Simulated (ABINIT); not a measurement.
An input for ABINIT 10.8.3 (GaS (P6_3/mmc)):

```
acell 3*1.0 Angstrom
rprim 
  3.585000000019 -0.000000000004 0.000000000000
  -1.792500000006 3.104701072586 0.000000000000
  0.000000000000 0.000000000000 15.500000000000
ntypat 2
znucl 31 16
natom 8
typat 1 1 1 1 2 2 2 2
xred 
  0.333333333333 0.666666666667 0.170000000000
  0.666666666667 0.333333333333 0.670000000000
  0.333333333333 0.666666666667 0.330000000000
  0.666666666667 0.333333333333 0.830000000000
  0.333333333333 0.666666666667 0.600000000000
  0.666666666667 0.333333333333 0.100000000000
  0.333333333333 0.666666666667 0.900000000000
  0.666666666667 0.333333333333 0.400000000000
pp_dirpath "pseudos"
pseudos "Ga.upf, S.upf"
ecut 45
ngkpt 3 3 1
nshiftk 1
shiftk 0 0 0
kptopt 1
chksymbreak 0
istwfk *1
occopt 1
irdwfk 1
optdriver 3
nband 175
ecuteps 2.48
inclvkb 2
awtr 1
symchi 1
indata_prefix "in"
outdata_prefix "out"
tmpdata_prefix "tmp"
```

```sh
OMP_NUM_THREADS=1 mpirun -n 8 abinit run.abi > log
```

Q: How long will it take on 8 MPI ranks of Arm Neoverse V2, shared host, and how much memory?

It took 62 s; on shared hardware allow 31 s to 2.1 min. Peak host memory was 4.1 GiB.

[Paths, hosts, dates, memory and timing lines, banners, echoed tables and standing remarks are left out of the program output.]

[Logs are printed without paths, hosts, clocks, repeated set-up lines and the standing remarks that a program may print on its own settings, such as how far it seeks lower states.]

[Runs of the session that timed out or met a known fault of the program may be left out.]

[Hosts, paths, dates, database ids (printed as entryN), source tags and the programs' standing remarks are cut or masked in the printed files.]

[G0W0 gaps are taken among the corrected bands and points alone; a level outside them can change the order at an edge.]

[Where the unnamed code stands beside ABINIT at settings called matched, ABINIT's density can come from a denser mesh and the files from another edition; pairs whose starting gaps differed by over 0.03 eV were left out, so agreement reads better than it is.]
